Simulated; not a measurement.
# ZrB₂ film along c: elastic constants, film stress and compressibility from PBEsol strain series

## What is wanted

Films of ZrB₂ grown along c serve as metallic templates for nitride semiconductors and silicene. Two numbers are needed for such a film: the stress that a given in-plane strain produces, and the change of c that a symmetric diffraction scan will see. This memo obtains both from computed strain series, tests whether the series are consistent with each other, and works out how the crystal shrinks under pressure.

The crystal is the hexagonal phase, P6/mmm, with flat boron honeycomb nets alternating with zirconium layers. The model is linear elasticity of a perfect crystal, which suits strains of a few tenths of a percent. It leaves out temperature, defects and the surface stress of very thin films.

## Which constants enter

Let the in-plane strains be equal, $\varepsilon_{11}=\varepsilon_{22}=\varepsilon_\parallel$, let $\varepsilon_{33}=\varepsilon_\perp$, and let there be no shear. This strain is unchanged by a rotation about a three-, four- or sixfold axis, so the stress must be unchanged too: $\sigma_{11}=\sigma_{22}=\sigma_\parallel$, without shear stress. To second order in strain, the elastic energy per volume is

$$w=(C_{11}+C_{12})\,\varepsilon_\parallel^2+2C_{13}\,\varepsilon_\parallel\varepsilon_\perp+\tfrac12C_{33}\,\varepsilon_\perp^2 .$$

Stopping at second order is the linear approximation. Since $\varepsilon_\parallel$ stands for two strains, $\partial w/\partial\varepsilon_\parallel=2\sigma_\parallel$, while $\partial w/\partial\varepsilon_\perp=\sigma_{33}$. With $S=C_{11}+C_{12}$,

$$\sigma_\parallel=S\varepsilon_\parallel+C_{13}\varepsilon_\perp,\qquad \sigma_{33}=2C_{13}\varepsilon_\parallel+C_{33}\varepsilon_\perp .$$

Only $S$, $C_{13}$ and $C_{33}$ appear. These strains cannot separate $C_{11}$ from $C_{12}$, and they say nothing about shear.

**Free surface.** Setting $\sigma_{33}=0$ gives $\varepsilon_\perp=-D\varepsilon_\parallel$ and $\sigma_\parallel=M\varepsilon_\parallel$, with

$$D=\frac{2C_{13}}{C_{33}},\qquad M=S-\frac{2C_{13}^2}{C_{33}} .$$

**Free sides.** Setting $\sigma_\parallel=0$ gives $\varepsilon_\parallel=-\nu_c\varepsilon_\perp$ and $\sigma_{33}=E_c\varepsilon_\perp$, with

$$\nu_c=\frac{C_{13}}{S},\qquad E_c=C_{33}-\frac{2C_{13}^2}{S} .$$

**The reciprocal relation.** Suppose the coefficient in the equation for $\sigma_{33}$ were a separate constant $C_{31}$. Then $D=2C_{31}/C_{33}$, $M=S(1-D\nu_c)$ and $E_c=C_{33}(1-D\nu_c)$, so that

$$\frac{E_cD}{2\nu_cM}=\frac{C_{33}D}{2\nu_cS}=\frac{C_{31}}{C_{13}} .$$

An elastic energy makes both constants the same mixed derivative, so the ratio is one and $E_cD=2\nu_cM$. Four slopes and three constants leave exactly this one test.

## Working: the constants

| quantity | symbol | value | unit | origin |
| --- | --- | --- | --- | --- |
| in-plane strain of a film, tension positive | $\varepsilon_\parallel$ | 0.4 | % | chosen condition |
| lattice constant a, relaxed with PBEsol | $a_0$ | 3.1547 | Å | computed [1] |

[1] Computed: unnamed code, plane waves and PAW, PBEsol.

Starting structures of one or more of the runs came from the Crystallography Open Database.

Series under biaxial strain in the (0001) plane: imposed strain ε, free strain ε′ (along the normal) and mean in-plane stress σ (tension positive), both from their values at ε = 0 (computed: unnamed code, plane waves and PAW, PBEsol, atoms relaxed at each strain):

| ε (%) | ε′ (%) | σ (GPa) | ε² | ε·ε′ | ε·σ |
| --- | --- | --- | --- | --- | --- |
| −1.0 | 0.574 | −5.906 | 1.00 | −0.574 | 5.906 |
| 1.0 | −0.557 | 5.519 | 1.00 | −0.557 | 5.519 |
| sum |  |  | 2.00 | −1.131 | 11.425 |

Series under uniaxial stress along [0001]: imposed strain ε, free strain ε′ (across the axis) and axial stress σ (tension positive), both from their values at ε = 0 (computed: unnamed code, plane waves and PAW, PBEsol, atoms relaxed at each strain):

| ε (%) | ε′ (%) | σ (GPa) | ε² | ε·ε′ | ε·σ |
| --- | --- | --- | --- | --- | --- |
| −1.0 | 0.204 | −4.099 | 1.00 | −0.204 | 4.099 |
| 1.0 | −0.195 | 3.959 | 1.00 | −0.195 | 3.959 |
| sum |  |  | 2.00 | −0.399 | 8.058 |

A line $y=s\varepsilon$ through the origin has least squared error when $\sum\varepsilon(y-s\varepsilon)=0$, hence $s=\sum\varepsilon y/\sum\varepsilon^2$. With strains of +1 % and −1 %, any term in $\varepsilon^2$ cancels from this slope.

The biaxial series gives

$$D_{0001}=-\frac{-1.131}{2.00}=0.5655,$$

$$M_{0001}=100\times\frac{11.425}{2.00}=571.2\ \text{GPa},$$

where the factor 100 converts percent to plain strain. The uniaxial series gives

$$\nu_c=-\frac{-0.399}{2.00}=0.1995 .$$

From $M=S(1-D\nu_c)$ and the definitions of $\nu_c$ and $D$,

$$C_{11}+C_{12}=\frac{571.2}{1-0.5655\times0.1995}=643.8\ \text{GPa},$$

$$C_{13}=0.1995\times643.8=128.4\ \text{GPa},$$

$$C_{33}=\frac{2\times128.4}{0.5655}=454.1\ \text{GPa}.$$

The stress column of the uniaxial series has not been used, so Young's modulus is a prediction:

$$E_c=C_{33}-2\nu_cC_{13}=454.1-2\times0.1995\times128.4=402.9\ \text{GPa}.$$

## Working: pressure

With $\sigma_\parallel=\sigma_{33}=-P$, the two stress equations are solved by

$$\varepsilon_\parallel=-P\,\frac{C_{33}-C_{13}}{\Delta},\qquad \varepsilon_\perp=-P\,\frac{S-2C_{13}}{\Delta},\qquad \Delta=C_{33}S-2C_{13}^2 .$$

The linear compressibilities are $\beta_a=-\varepsilon_\parallel/P$ and $\beta_c=-\varepsilon_\perp/P$. The relative volume change is $2\varepsilon_\parallel+\varepsilon_\perp$, so $1/B=2\beta_a+\beta_c$. In numbers, with $1\ \text{GPa}^{-1}=1000\ \text{TPa}^{-1}$,

$$\Delta=454.1\times643.8-2\times128.4^2=2.594\times10^{5}\ \text{GPa}^2,$$

$$\beta_a=1000\times\frac{454.1-128.4}{2.594\times10^{5}}=1.26\ \text{TPa}^{-1},$$

$$\beta_c=1000\times\frac{643.8-2\times128.4}{2.594\times10^{5}}=1.49\ \text{TPa}^{-1},$$

$$B=\frac{1000}{2\times1.26+1.49}=249\ \text{GPa}.$$

Each GPa of pressure shortens a by 0.126 % and c by 0.149 %, so c/a falls.

## Working: the film

For an in-plane tension of 0.4 %,

$$\sigma=M_{0001}\,\varepsilon_\parallel=571.2\times\frac{0.4000}{100}=2.28\ \text{GPa},$$

$$\frac{\Delta c}{c}=-D_{0001}\,\varepsilon_\parallel=-0.5655\times0.4000\ \%=-0.226\ \% .$$

| step | symbol | value | unit |
| --- | --- | --- | --- |
| ratio −ε⊥/ε∥ for (0001) | $D_{0001}$ | 0.5655 | – |
| biaxial modulus for (0001) | $M_{0001}$ | 571.2 | GPa |
| Poisson's ratio for stress along c | $\nu_c$ | 0.1995 | – |
| C₁₁ + C₁₂ | $C_{11}+C_{12}$ | 643.8 | GPa |
| C₁₃ | $C_{13}$ | 128.4 | GPa |
| C₃₃ | $C_{33}$ | 454.1 | GPa |
| Young's modulus along c, predicted | $E_c$ | 402.9 | GPa |
| determinant | $\Delta$ | 2.594×10⁵ | GPa² |
| linear compressibility along a | $\beta_a$ | 1.26 | 1/TPa |
| linear compressibility along c | $\beta_c$ | 1.49 | 1/TPa |
| bulk modulus | $B$ | 249 | GPa |
| its stress | $\sigma$ | 2.28 | GPa |
| relative change of the c lattice constant, as a symmetric diffraction scan sees it | $\Delta c/c$ | −0.226 | % |

## Checks

The reference for $E_c$ is the stress slope of the uniaxial series, $100\times8.058/2.00$ GPa. The references for compression come from a separate series under hydrostatic stress.

Rows under hydrostatic stress (computed: unnamed code, plane waves and PAW, PBEsol, shape and atoms relaxed):

| P (GPa) | ln(V/V₀) | a (Å) | c (Å) |
| --- | --- | --- | --- |
| 5.254 | −0.02020 | 3.1348 | 3.4813 |
| 0.002 | 0.00000 | 3.1547 | 3.5074 |
| −4.757 | 0.01980 | 3.1743 | 3.5335 |

Their slopes at zero pressure are those of a parabola through the three rows. Let $y$ be the logarithm of $V$, $a$ or $c$ relative to the middle row, and $x$ the pressure relative to that row. For $y=sx+qx^2$, the two outer rows, the first labelled 1 and the last labelled 2, give $y_1/x_1=s+qx_1$ and $y_2/x_2=s+qx_2$. Eliminating $q$,

$$s=\frac{x_1\,(y_2/x_2)-x_2\,(y_1/x_1)}{x_1-x_2} .$$

Then $B=-1/s$ for the volume and $\beta=-s$ for a lattice constant.

| quantity | by hand | reference | unit | hand value less reference |
| --- | --- | --- | --- | --- |
| Young's modulus along c | 402.9 | 402.9 (a) | GPa | 0 (+0.0 %) |
| bulk modulus | 249 | 249 (b) | GPa | 0 (+0.0 %) |
| linear compressibility along a | 1.26 | 1.26 (b) | 1/TPa | 0 (+0.0 %) |
| linear compressibility along c | 1.49 | 1.49 (b) | 1/TPa | 0 (+0.0 %) |
| lattice constant a, against measurement (context: the zero of strain) | 3.1547 | 3.169 (c) | Å | −0.014 (−0.5 %) |

(a) Full calculation: unnamed code, plane waves and PAW, PBEsol, atoms relaxed at each strain, slope through the origin as in the table.

(b) Full calculation: unnamed code, plane waves and PAW, PBEsol, shape and atoms relaxed under hydrostatic stress, slope at zero pressure of a parabola through the three rows.

(c) Measured: "Band structure of silicene on the zirconium diboride (0001) thin film surface - convergence of experiment and calculations in the one-Si-atom Brillouin zone" (2014, arXiv:1407.2698); bulk reference value; quoted bulk value, measurement temperature not given.

The two strain series obey the reciprocal relation, and the pressure series agrees with the constants drawn from them. The agreement in $E_c$ is closer than the data can guarantee. A residual stress of about 0.01 GPa on the free sides, divided by $C_{11}+C_{12}$, is a strain of about 0.002 %, or 1 % of the free strain in the uniaxial series. Since $E_c$ is proportional to $\nu_c$ at given $D$ and $M$, consistency is shown to about 1 %. $C_{33}$ varies nearly as $\nu_c/D$ and carries a similar numerical doubt.

These checks compare PBEsol with PBEsol. They test numerical quality and linearity, and would come out equally well for a functional that made the crystal too stiff.

The lattice constant is the only comparison with measurement. The computed a is 0.5 % shorter than a quoted bulk value whose temperature is not given. The computed cell leaves out the motion of the atoms, which makes the crystal larger. The zero-point part alone, estimated from computed zone-centre phonon frequencies and their fall with volume, would lengthen a by roughly 0.2 %, and thermal expansion adds to that. What remains of the miss presumably lies with the functional and the PAW set, which this comparison cannot separate.

This miss is larger than the film strain considered here. The strain of a real film must therefore be taken from the measured lattice constant of unstrained ZrB₂. Measured against the computed $a_0$, an unstrained crystal would appear to be under more tension than this film.

## Answer and doubt

At 0.4 % in-plane tension the computed film stress is 2.28 GPa, and c shrinks by 0.226 %. Curvature matters little: tension and compression differ from the mean stress by about 0.2 GPa at 1 % strain, which falls with the square of the strain to 0.03 GPa here. The larger doubt is the usual error of such a functional in elastic constants, roughly 5 %, or 0.1 GPa in the stress. The short lattice constant and the neglect of thermal softening both suggest that the computed stress is too high.

Sound velocities measured on a single crystal would test the constants directly; the longitudinal wave along c gives $C_{33}$. A lattice constant measured at a stated temperature, and a repeat with a harder PAW set, would help to divide the miss in a. For strains well above 1 %, the curvature should be taken from runs at larger strain, which are not used here.

## What this says of ZrB₂

The agreement shows that one set of linear constants describes how ZrB₂ responds to small strains of all three kinds. No internal rearrangement complicates the response: in the ideal structure symmetry fixes every atomic site, and these strains preserve that symmetry, so relaxing the atoms adds nothing to the constants.

The values themselves show that the stacked nets do not make a soft layered crystal like graphite. The c axis is only modestly more compressible than a, so the zirconium–boron bonding between the layers must be nearly as resistant to compression as the bonding within them. The small $\nu_c$, well below the one third or so common in simple metals, fits directional bonding in a compound that nevertheless conducts as a metal.

Wall times in the study that this comes from, which may hold more runs than are used here (PBEsol, ZrB2, 3 atoms, k-mesh 15×15×12, cutoff 420 eV), on shared hosts:

| run | hardware | runs | wall time |
| --- | --- | --- | --- |
| cell relaxation | 4 threads of AMD EPYC 9R14 (Zen 4) | 18 | 2.2 to 6.6 s each |
| DFPT phonons | 4 threads of AMD EPYC 9R14 (Zen 4) | 17 | 11 to 13 s each |
| cell relaxation | 4 threads of Intel Xeon at 2.60GHz (Ice Lake) | 11 | 3.2 to 7 s each |
| DFPT phonons | 4 threads of Intel Xeon at 2.60GHz (Ice Lake) | 10 | 14 to 16 s each |
